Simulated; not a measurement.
# WO3 (P4/ncc): the dielectric response by several routes

How strongly does WO3 (P4/ncc) screen? Routes: perturbation theory, a sum over states and the RPA step of G0W0.

Calculated with an electronic-structure code; linear response on PBEsol, plane waves, PAW.

## (1) Starting point

It takes space group P4/ncc (No. 130, tetragonal). Conventional cell: a = 5.288 Å, b = 5.288 Å, c = 7.863 Å, α = 90.00°, β = 90.00°, γ = 90.00°. W has 6 O at 1.76 to 2.18 Å nearest. Nearest to O lie 2 W at 1.90 Å. Nearest to O lie 2 W at 1.76 to 2.18 Å. Farther neighbours and most contacts between anions are not listed.

Geometry: measured cell, ions relaxed with PBEsol. The runs that relaxed it are not among those shown. Spin-orbit coupling is left out unless a step names it. The default PAW set here is soft_2. Its files were made with PBE.

## (2) Response to a homogeneous field

The response to a uniform field gives ε∞, a yardstick for the screening that GW builds on its mesh.

This step: dielectric response by perturbation theory, PBEsol, plane waves, PAW.

input.yaml reads:

```yaml
crystal:
  lattice:
    - [5.2885, 0.0, 0.0]
    - [0.0, 5.2885, 0.0]
    - [0.0, 0.0, 7.8626]
  atoms:
    - { symbol: W, position: [0.5, 0.0, 0.282010895] }
    - { symbol: W, position: [0.0, 0.5, 0.217989105] }
    - { symbol: W, position: [0.0, 0.5, 0.717989105] }
    - { symbol: W, position: [0.5, 0.0, 0.782010895] }
    - { symbol: O, position: [0.2211397811, 0.7788602189, 0.25] }
    - { symbol: O, position: [0.7211397811, 0.7211397811, 0.25] }
    - { symbol: O, position: [0.7788602189, 0.2211397811, 0.25] }
    - { symbol: O, position: [0.2788602189, 0.2788602189, 0.25] }
    - { symbol: O, position: [0.2788602189, 0.7211397811, 0.75] }
    - { symbol: O, position: [0.7788602189, 0.7788602189, 0.75] }
    - { symbol: O, position: [0.7211397811, 0.2788602189, 0.75] }
    - { symbol: O, position: [0.2211397811, 0.2211397811, 0.75] }
    - { symbol: O, position: [0.5, 0.0, 0.0052932372] }
    - { symbol: O, position: [0.0, 0.5, 0.4947067628] }
    - { symbol: O, position: [0.0, 0.5, 0.9947067628] }
    - { symbol: O, position: [0.5, 0.0, 0.5052932372] }
kpoints:
  mp_grid: { grid: [4, 4, 4] }
hamiltonian:
  xc: pbesol
scf:
  occupations: { method: fixed }
dielectric: {}
```

On the command line:

```console
> dft run input.yaml --threads 3 --pin off --max-ram 92160MiB --backend cuda --events-out ev --progress --plain --runs-dir out --devices 1 --max-vram 13GiB  # rebuilt from the run's record
```

Numbers of over 12 decimals in the logs are rounded to 6 here.

The program printed:

```text
GPUs: using 1 of 1 available (devices: 1).
Engine: dft, x86_64-unknown-linux-gnu
Pseudopotentials: kind: paw
Pseudopotential: W, paw, valence charge 14, recommended cutoff 420 eV (normal), W.paw
Pseudopotential: O, paw, valence charge 6, recommended cutoff 420 eV (normal), O.paw
Functional definition: PBEsol
  exchange = pbesol_x
  correlation = pbesol_c
device memory: the entry about to start is reckoned to put 4.5 GiB on a device that reports 31.7 GiB free (of which the cap on the GPU budget leaves the run 13.0 GiB)
GPU FFT provider: cuFFT
GPU libraries: cuBLAS 13.8.2, cuFFT 12.4.0, cuSOLVER 12.3.4
Crystal: 16 atoms, lattice volume = 219.903 Å³
Basis set: ecut = 420 eV, 4291 PW (Γ), exchange–correlation on 72×72×108 points (8 copies of the dense FFT grid, shifted against one another)
Bands: 80, of which v1, the nominal top of the filled ones, is band 64 counted from 1 (63 counted from 0)
Symmetry: 16 space group operations
k-points: 30 of 64 (irreducible under 2 space group operations, time reversal used)
Non-local potential: W, projectors of the file, l = 0: 3, l = 1: 2, l = 2: 2, l = 3: 1
Non-local potential: O, projectors of the file, l = 0: 2, l = 1: 2, l = 2: 1
PAW form: soft (Blöchl's): semilocal exchange-correlation on the pseudo side does not see the compensation charge
PAW frozen core: W, regenerated for the run's functional, and the local potential with it (the file was generated under x = pbe(κ = 0.804, μ = 0.219515), c = pbe(β = 0.066725))
PAW frozen core: O, regenerated for the run's functional, and the local potential with it (the file was generated under x = pbe(κ = 0.804, μ = 0.219515), c = pbe(β = 0.066725))
PAW one-centre angular grid: W, 590 points (default); XC on 64 Gauss nodes
PAW one-centre angular grid: O, 110 points (default); XC on 64 Gauss nodes
Initial density: superposition of atomic densities (neutral atoms: chi_scale 0, normalization atom), corrected by the library's trained network
Initial wavefunctions: pseudopotential atomic-orbital guess
GPU buffer pool allocated for 69984 grid points (all kernels)
GPU transforms: local potential and band sums: pruned to the plane-wave sphere, on 36×36×54
Functional: x = pbesol(κ = 0.804, μ = 0.123457), c = pbesol(β = 0.046)
SCF iter   1: F=—  HF=-47760.995225 eV  |F-HF|=—  |Δ(HF+E_count)|=         —  Δρ=1.73e-2  dr2=5.78e-1  ethr=1.77e-3  ⟨swp⟩=4.9  Hψ=8261  notcnv=0  defer=391
preconditioner: auto → Resta (q_TF=auto, 2.493 Å⁻¹)  ε∞=5.8  [insulator: Δε(μ)=0.587 eV  Ē_g=11.251 eV  n_scr=50 (ndim 8)  ℏωp=24.5 eV  f_vac=0.187  ε∞_Penn≈5.8]
SCF iter   2: F=—  HF=-47760.884782 eV  |F-HF|=—  |Δ(HF+E_count)|=   1.10e-1  Δρ=5.79e-3  dr2=6.85e-2  ethr=4.52e-4  ⟨swp⟩=2.0  Hψ=3929  notcnv=0  defer=399
SCF iter   3: F=—  HF=-47760.872220 eV  |F-HF|=—  |Δ(HF+E_count)|=   1.26e-2  Δρ=1.56e-3  dr2=3.15e-3  ethr=5.35e-5  ⟨swp⟩=2.0  Hψ=3260  notcnv=0  defer=410
SCF iter   4: F=—  HF=-47760.872791 eV  |F-HF|=—  |Δ(HF+E_count)|=   5.71e-4  Δρ=7.23e-4  dr2=1.04e-3  ethr=2.46e-6  ⟨swp⟩=2.0  Hψ=4089  notcnv=0  defer=414
SCF iter   5: F=—  HF=-47760.872827 eV  |F-HF|=—  |Δ(HF+E_count)|=   3.64e-5  Δρ=1.70e-4  dr2=4.57e-5  ethr=8.10e-7  ⟨swp⟩=2.0  Hψ=3295  notcnv=0  defer=325
SCF iter   6: F=—  HF=-47760.872213 eV  |F-HF|=—  |Δ(HF+E_count)|=   6.14e-4  Δρ=4.73e-5  dr2=7.58e-6  ethr=3.57e-8  ⟨swp⟩=2.2  Hψ=3837  notcnv=0  defer=297
SCF iter   7: F=—  HF=-47760.873003 eV  |F-HF|=—  |Δ(HF+E_count)|=   7.90e-4  Δρ=1.51e-5  dr2=8.61e-7  ethr=5.92e-9  ⟨swp⟩=2.0  Hψ=2604  notcnv=0  defer=297
SCF iter   8: F=—  HF=-47760.873004 eV  |F-HF|=—  |Δ(HF+E_count)|=   8.42e-7  Δρ=3.22e-6  dr2=4.02e-8  ethr=6.72e-10  ⟨swp⟩=2.0  Hψ=3315  notcnv=0  defer=297
SCF iter   9: F=—  HF=-47760.873004 eV  |F-HF|=—  |Δ(HF+E_count)|=   9.03e-8  Δρ=7.37e-7  dr2=1.72e-9  ethr=3.14e-11  ⟨swp⟩=2.0  Hψ=3575  notcnv=0  defer=297
SCF iter  10: F=—  HF=-47760.873004 eV  |F-HF|=—  |Δ(HF+E_count)|=   5.60e-9  Δρ=1.90e-7  dr2=1.07e-10  ethr=1.34e-12  ⟨swp⟩=2.0  Hψ=3479  notcnv=0  defer=297
SCF iter  11: F=-47760.873004 eV  HF=-47760.873004 eV  |F-HF|=2.18e-11  |Δ(HF+E_count)|=  6.62e-10  Δρ=9.83e-8  dr2=2.04e-11  ethr=1.00e-12  ⟨swp⟩=11.1  Hψ=8376  notcnv=0
SCF 1 converged in 11 iterations: F = -47760.873004 eV  dr2 = 2.04e-11
  greatest PAW one-centre occupation: 1.000 electrons in one spin orbital (limit 2), on the W atom at site 2 (counted from 0), in its partial waves of l = 0
the response reads at least the filled bands of the reference SCF and the lowest empty band at each k-point, and that SCF's band table does not vouch for those bands. The notice of the band table in this run's record says why
device memory: the entry about to start is reckoned to put 0.1 GiB (of the 0.3 GiB reckoned in all, the device holds 0.2 GiB already) on a device that reports 33.1 GiB free (of which the cap on the GPU budget leaves the run 12.8 GiB)
device memory: the entry about to start is reckoned to put 3.2 GiB (of the 3.3 GiB reckoned in all, the device holds 0.2 GiB already) on a device that reports 33.1 GiB free (of which the cap on the GPU budget leaves the run 12.8 GiB)
DFPT response loops at Γ: preconditioner auto → none (the input reference at scf.mixing.eps_inf says where Resta's filter doesn't serve); β = 0.50; Broyden in place of MSR1
── the response to a field inside a basis, on 10×10×8 k-points: an SCF that follows is theirs, and a resumed run solves both again ──
device memory: the entry about to start is reckoned to put 0.9 GiB on a device that reports 37.5 GiB free (of which the cap on the GPU budget leaves the run 12.8 GiB)
GPU FFT provider: cuFFT
GPU libraries: cuBLAS 13.8.2, cuFFT 12.4.0, cuSOLVER 12.3.4
Bands: 65, of which v1, the nominal top of the filled ones, is band 64 counted from 1 (63 counted from 0)
k-points: 60 of 800
Initial density: handed on by an earlier stage of this run
Initial wavefunctions: pseudopotential atomic-orbital guess (no wavefunctions were taken with the density)
GPU buffer pool allocated for 69984 grid points (all kernels)
GPU transforms: band sums: pruned to the plane-wave sphere, on 36×36×54
Eigensolver: Dense (60 Hₖ)
SCF iter   1: F=—  HF=-47760.583214 eV  |F-HF|=—  |Δ(HF+E_count)|=         —  Δρ=5.91e-4  dr2=4.47e-4  ethr=1.00e-1
preconditioner: auto → Resta (q_TF=auto, 2.493 Å⁻¹)  ε∞=8.6  [insulator: Δε(μ)=0.999 eV  Ē_g=8.889 eV  n_scr=50 (ndim 8)  ℏωp=24.5 eV  f_vac=0.184  ε∞_Penn≈8.6]
SCF iter   2: F=—  HF=-47760.583158 eV  |F-HF|=—  |Δ(HF+E_count)|=   5.60e-5  Δρ=3.11e-4  dr2=5.84e-5  ethr=3.49e-7
SCF iter   3: F=—  HF=-47760.583154 eV  |F-HF|=—  |Δ(HF+E_count)|=   3.37e-6  Δρ=1.36e-4  dr2=1.97e-5  ethr=4.56e-8
SCF iter   4: F=—  HF=-47760.583152 eV  |F-HF|=—  |Δ(HF+E_count)|=   1.83e-6  Δρ=1.40e-5  dr2=5.03e-7  ethr=1.54e-8
SCF iter   5: F=—  HF=-47760.583152 eV  |F-HF|=—  |Δ(HF+E_count)|=   1.55e-8  Δρ=8.90e-6  dr2=2.13e-7  ethr=3.93e-10
SCF iter   6: F=-47760.583152 eV  HF=-47760.583152 eV  |F-HF|=1.41e-8  |Δ(HF+E_count)|=   1.11e-8  Δρ=4.14e-6  dr2=4.14e-8  ethr=1.67e-10
SCF 1 converged in 6 iterations: F = -47760.583152 eV  dr2 = 4.14e-8
  greatest PAW one-centre occupation: 1.000 electrons in one spin orbital (limit 2), on the W atom at site 3 (counted from 0), in its partial waves of l = 0
device memory: the entry about to start is reckoned to put 0.1 GiB (of the 0.5 GiB reckoned in all, the device holds 0.5 GiB already) on a device that reports 53.1 GiB free (of which the cap on the GPU budget leaves the run 12.4 GiB)
device memory: the entry about to start is reckoned to put 5.0 GiB (of the 5.1 GiB reckoned in all, the device holds 0.1 GiB already) on a device that reports 54.6 GiB free (of which the cap on the GPU budget leaves the run 12.6 GiB)
DFPT response loops at Γ: mixed as the last ones told, above
SCF converged after 11 iterations
Free energy (F): -47760.873004 eV
Harris-Foulkes:  -47760.873004 eV  (|F-HF|=2.18e-11)
Internal energy: -47760.873004 eV  (E = F + TS)
E sigma→0 (E₀):  -47760.873004 eV
Fermi energy:    5.935969 eV
--- Per-component energies (eV) ---
  E_band       = -1402.584539
  E_kinetic    = 3873.430037
  E_local      = -10776.593105  (includes V_loc(G=0)·N_el)
  E_nonlocal   = 580.661378
  E_hartree    = 3953.068782
  E_xc         = -1919.924270
  E_vxc        = -2055.454790  (∫ρ·V_xc dr)
  E_paw        = -35568.161704  (= ΣΔE_a)
  E_vpaw       = -930.794985  (= ΣTr[D̂ρ^β])
  E_aug_tail   = 0.029373  (compensation charges beyond the density's cutoff)
  E_ewald      = -7904.694119
  E_core_change = 1.310624  (= ΣΔE_core)
  E_smearing   = -0.000000  (= −TS)
  E_closure    = -0.000000  (closes the sum)
  Σ components = -47760.873004   (vs F -47760.873004, Δ=0.00e0)
--- Band table (eV; the first three rows and the last of 30) ---
  k-point 0: bands = [... 60 lower, 5.8093, 5.8093, 5.9345, 5.9346, 6.7689, 6.7773, 7.6438, 7.6438, ... 12 higher]
  k-point 1: bands = [... 60 lower, 5.6607, 5.6607, 5.9350, 5.9360, 6.7702, 6.7761, 8.0246, 8.0246, ... 12 higher]
  k-point 2: bands = [... 60 lower, 5.2159, 5.2159, 5.9353, 5.9353, 6.7732, 6.7732, 8.8623, 8.8623, ... 12 higher]
  k-point 29: bands = [... 60 lower, 5.1925, 5.1925, 5.1925, 5.1925, 8.9384, 8.9384, 8.9384, 8.9384, ... 12 higher]
--- Dielectric response (ions clamped): 3 representative field directions + reference, inside a basis on a mesh of 800 k-points (Σ response iterations 18) ---
  ε∞ (high-frequency dielectric tensor):
        7.836141     0.000000     0.000000
        0.000000     7.836141     0.000000
        0.000000     0.000000     4.922665
  Born effective charges Z* (e; rows j = field, columns β = displacement):
    site 0:
        11.61555   -1.08396   -0.00000
         1.08396   11.61555    0.00000
         0.00000   -0.00000    7.14122
    site 1:
        11.61555    1.08396   -0.00000
        -1.08396   11.61555   -0.00000
         0.00000   -0.00000    7.14122
    site 2:
        11.61555   -1.08396   -0.00000
         1.08396   11.61555   -0.00000
         0.00000   -0.00000    7.14122
    site 3:
        11.61555    1.08396   -0.00000
        -1.08396   11.61555    0.00000
         0.00000   -0.00000    7.14122
    site 4:
        -5.19171   -3.44741   -0.83283
        -3.44741   -5.19171   -0.83283
        -0.27911   -0.27911   -0.99776
    site 5:
        -5.19171    3.44741    0.83283
         3.44741   -5.19171   -0.83283
         0.27911   -0.27911   -0.99776
    site 6:
        -5.19171   -3.44741    0.83283
        -3.44741   -5.19171    0.83283
         0.27911    0.27911   -0.99776
    site 7:
        -5.19171    3.44741   -0.83283
         3.44741   -5.19171    0.83283
        -0.27911    0.27911   -0.99776
    site 8:
        -5.19171   -3.44741   -0.83283
        -3.44741   -5.19171   -0.83283
        -0.27911   -0.27911   -0.99776
    site 9:
        -5.19171    3.44741    0.83283
         3.44741   -5.19171   -0.83283
         0.27911   -0.27911   -0.99776
    site 10:
        -5.19171   -3.44741    0.83283
        -3.44741   -5.19171    0.83283
         0.27911    0.27911   -0.99776
    site 11:
        -5.19171    3.44741   -0.83283
         3.44741   -5.19171    0.83283
        -0.27911    0.27911   -0.99776
    site 12:
        -1.23214   -0.04146   -0.00000
         0.04146   -1.23214    0.00000
         0.00000   -0.00000   -5.14569
    site 13:
        -1.23214    0.04146   -0.00000
        -0.04146   -1.23214    0.00000
         0.00000   -0.00000   -5.14569
    site 14:
        -1.23214   -0.04146   -0.00000
         0.04146   -1.23214    0.00000
         0.00000   -0.00000   -5.14569
    site 15:
        -1.23214    0.04146   -0.00000
        -0.04146   -1.23214   -0.00000
         0.00000   -0.00000   -5.14569
  Z* charge neutrality: 5.446e-3 e pre-enforcement
  solved inside a basis spanned on kpoints, on 10×10×8 k-points, taken by the longest dipole's decay: ε∞ is read to err by 4.7e-2, Z* by 8.4e-2 e (field_mesh: kpoints solves on kpoints); Z* is corrected for what the basis lacks
```

Elapsed: 52 s, on 1 × NVIDIA H100 80GB HBM3 (shared by 6 runs) with 3 threads of AMD EPYC 7R13 (Zen 3), shared host; peak memory 4.5 GiB; 1.7 min of CPU time.

The column dr2 measures how far the density is from self-consistency, as an energy; F and HF (Harris–Foulkes) agree once it is small.

Numbers from this step:

* stated error of ε∞: 0.047

One over ε∞ averages 0.15, under the quarter of exact exchange in PBE0, which by this rule of thumb may open the gap too far.

High-frequency dielectric tensor:

```
7.84 0.00 0.00
0.00 7.84 0.00
0.00 0.00 4.92
```

Born effective charge (e), principal values of the symmetric part by kind of site:

| atom | atoms with these values | low | middle | high | mean |
| --- | --- | --- | --- | --- | --- |
| W1 | 4 | 7.14 | 11.62 | 11.62 | 10.12 |
| O5 | 8 | -8.72 | -1.74 | -0.92 | -3.79 |
| O13 | 4 | -5.15 | -1.23 | -1.23 | -2.54 |

In full for O5:

```
-5.19 -3.45 -0.83
-3.45 -5.19 -0.83
-0.28 -0.28 -1.00
```

## (3) Independent-particle spectrum

The independent-particle spectrum shows where the oscillator strength lies, before excitons and local fields.

This step: independent-particle optics on PBEsol, plane waves, PAW.

input.yaml, as its differences from that of step 2:

```diff
@@ -28,2 +28,4 @@
   occupations: { method: fixed }
-dielectric: {}
+  n_extra_bands: 150
+output:
+  optics: { e_range: [0, 25], de: 0.1, sigma: 0.2 }
```

The program printed:

```text
[...]
GPUs: using 1 of 1 available (devices: 1).
[...]
GPU FFT provider: cuFFT
GPU libraries: cuBLAS 13.8.2, cuFFT 12.4.0, cuSOLVER 12.3.4
Crystal: 16 atoms, lattice volume = 219.903 Å³
Basis set: ecut = 420 eV, 4291 PW (Γ)
Bands: 214, of which v1, the nominal top of the filled ones, is band 64 counted from 1 (63 counted from 0)
Symmetry: 16 space group operations
[...]
k-points: 18 of 64
[...]
GPU buffer pool allocated for 69984 grid points (all kernels)
[...]
SCF iter   1: F=—  HF=-47760.994499 eV  |F-HF|=—  |Δ(HF+E_count)|=         —  Δρ=1.74e-2  dr2=5.81e-1  ethr=1.77e-3  ⟨swp⟩=4.0  Hψ=13503  notcnv=0  defer=2609
[...]
SCF iter  10: F=-47760.873228 eV  HF=-47760.873228 eV  |F-HF|=7.28e-12  |Δ(HF+E_count)|=  4.51e-10  Δρ=5.84e-8  dr2=6.34e-12  ethr=1.00e-12  ⟨swp⟩=13.2  Hψ=31517  notcnv=0
SCF 1 converged in 10 iterations: F = -47760.873228 eV  dr2 = 6.34e-12
[...]
Optics k sum: 0 of 18 k-points
Optics k sum: 1 of 18 k-points
[...]
Optics k sum: 18 of 18 k-points
[...]
SCF converged after 10 iterations
Free energy (F): -47760.873228 eV
[...]
Internal energy: -47760.873228 eV  (E = F + TS)
E sigma→0 (E₀):  -47760.873228 eV
Fermi energy:    5.935990 eV
[...]
--- Band table (eV; the first three rows and the last of 18) ---
  k-point 0: bands = [... 60 lower, 5.8094, 5.8094, 5.9345, 5.9347, 6.7689, 6.7773, 7.6439, 7.6439, ... 146 higher]
  k-point 1: bands = [... 60 lower, 5.6608, 5.6608, 5.9350, 5.9360, 6.7702, 6.7761, 8.0247, 8.0247, ... 146 higher]
  k-point 2: bands = [... 60 lower, 5.2160, 5.2160, 5.9353, 5.9353, 6.7732, 6.7732, 8.8624, 8.8624, ... 146 higher]
  k-point 17: bands = [... 60 lower, 5.1925, 5.1925, 5.1925, 5.1925, 8.9385, 8.9385, 8.9385, 8.9385, ... 146 higher]
```

Run time: 43 s. Hardware: 1 × NVIDIA H100 80GB HBM3 (shared by 6 runs) with 3 threads; peak memory 3 GiB; 73 s of CPU time.

This step gave:

* ε∞ without local fields (xx, yy, zz): 8.066, 8.066, 6.127
* electrons in the f-sum (xx, yy, zz): 98.08, 98.08, 98.54
* bands in the explicit sum (the static value is completed to all bands): 214

The sum gives ε∞ = 8.07 and 6.13 without local fields.

The ε₂ has structure finer than the step of the table below, so its rows give means over 1 eV, whole bins alone (the curve runs from 0 to 25 eV). Peaks (eV: height): xx=yy 2.0: 5.64, 5.1: 8.71, 9.2: 4.91; zz 4.2: 7.93, 7.4: 4.25, 9.0: 6.17, 18.3: 1.93.

Independent particles, no local fields, Gaussian width 0.2 eV. Table of ε₂ by photon energy; means over each step:

| photon energy (eV) | xx=yy | zz |
| --- | --- | --- |
| 1 | 0.105 | 4.9e-4 |
| 2 | 4.23 | 0.0707 |
| 3 | 6.67 | 2.48 |
| 4 | 7.72 | 7.06 |
| 5 | 7.64 | 6.62 |
| 6 | 2.45 | 4.56 |
| 7 | 1.63 | 3.59 |
| 8 | 2.45 | 3.62 |
| 9 | 4.11 | 5.46 |
| 10 | 3.04 | 2.87 |
| 11 | 1.83 | 1.85 |
| 12 | 1.33 | 1.25 |
| 13 | 1.58 | 1.72 |
| 14 | 1.45 | 1.73 |
| 15 | 1.41 | 1.41 |
| 16 | 1.08 | 0.837 |
| 17 | 1.04 | 0.902 |
| 18 | 1.48 | 1.55 |
| 19 | 1.66 | 1.47 |
| 20 | 1.38 | 1.08 |
| 21 | 1.27 | 1.15 |
| 22 | 1.12 | 1.17 |
| 23 | 1.02 | 0.871 |
| 24 | 1.02 | 0.909 |

The loss function has structure finer than the step of the table below, so its rows give means over 1 eV, whole bins alone (the curve runs from 0 to 25 eV). Peaks (eV: height): xx=yy 6.2: 0.698, 11.7: 0.671, 15.7: 0.650, 22.4: 0.899; zz 6.4: 0.284, 11.9: 0.781, 15.6: 0.983, 20.2: 0.850, 22.4: 1.00.

Independent particles, no local fields, Gaussian width 0.2 eV. Loss function against photon energy; means over each step:

```
photon energy (eV)    xx=yy       zz
                 1  0.00109   1.2e-5
                 2   0.0375  0.00123
                 3   0.0595   0.0192
                 4    0.102   0.0719
                 5    0.122    0.130
                 6    0.406    0.214
                 7    0.328    0.199
                 8    0.221    0.196
                 9    0.188    0.171
                10    0.337    0.332
                11    0.552    0.538
                12    0.620    0.697
                13    0.474    0.438
                14    0.555    0.564
                15    0.577    0.696
                16    0.618    0.844
                17    0.457    0.469
                18    0.378    0.391
                19    0.530    0.628
                20    0.608    0.777
                21    0.681    0.582
                22    0.800    0.820
                23    0.773    0.848
                24    0.871    0.814
```

Independent particles, no local fields, Gaussian width 0.2 eV. ε₁ against photon energy:

| photon energy (eV) | xx=yy | zz |
| --- | --- | --- |
| 0 | 8.03 | 6.09 |
| 1 | 8.88 | 6.30 |
| 2 | 9.66 | 7.17 |
| 3 | 9.02 | 11.0 |
| 4 | 3.92 | 7.42 |
| 5 | 1.16 | 2.69 |
| 6 | -1.20 | 0.604 |
| 7 | 1.76 | 2.50 |
| 8 | 2.18 | 2.73 |
| 9 | 2.44 | 0.660 |
| 10 | -0.280 | -0.864 |
| 11 | 0.00913 | -0.278 |
| 12 | 0.588 | 0.389 |
| 13 | 0.976 | 1.10 |
| 14 | 0.649 | 0.185 |
| 15 | 0.547 | 0.156 |
| 16 | 0.756 | 0.526 |
| 17 | 1.12 | 1.11 |
| 18 | 1.36 | 1.43 |
| 19 | 0.544 | 0.380 |
| 20 | 0.643 | 0.402 |
| 21 | 0.578 | 0.932 |
| 22 | 0.394 | 0.183 |
| 23 | 0.567 | 0.580 |
| 24 | 0.346 | 0.523 |
| 25 | 0.278 | 0.480 |

[end of part 1 of 2]

[Paths, hosts, dates, memory and timing lines, banners, echoed tables and standing remarks are left out of the program output.]

[Logs are printed without paths, hosts, clocks, repeated set-up lines and the standing remarks that a program may print on its own settings, such as how far it seeks lower states.]

[Runs of the session that timed out or met a known fault of the program may be left out.]

[Cells called generated may have been cut or substituted from an entry of the Crystallography Open Database or the Materials Project.]

[Hosts, paths, dates, database ids (printed as entryN), source tags and the programs' standing remarks are cut or masked in the printed files.]
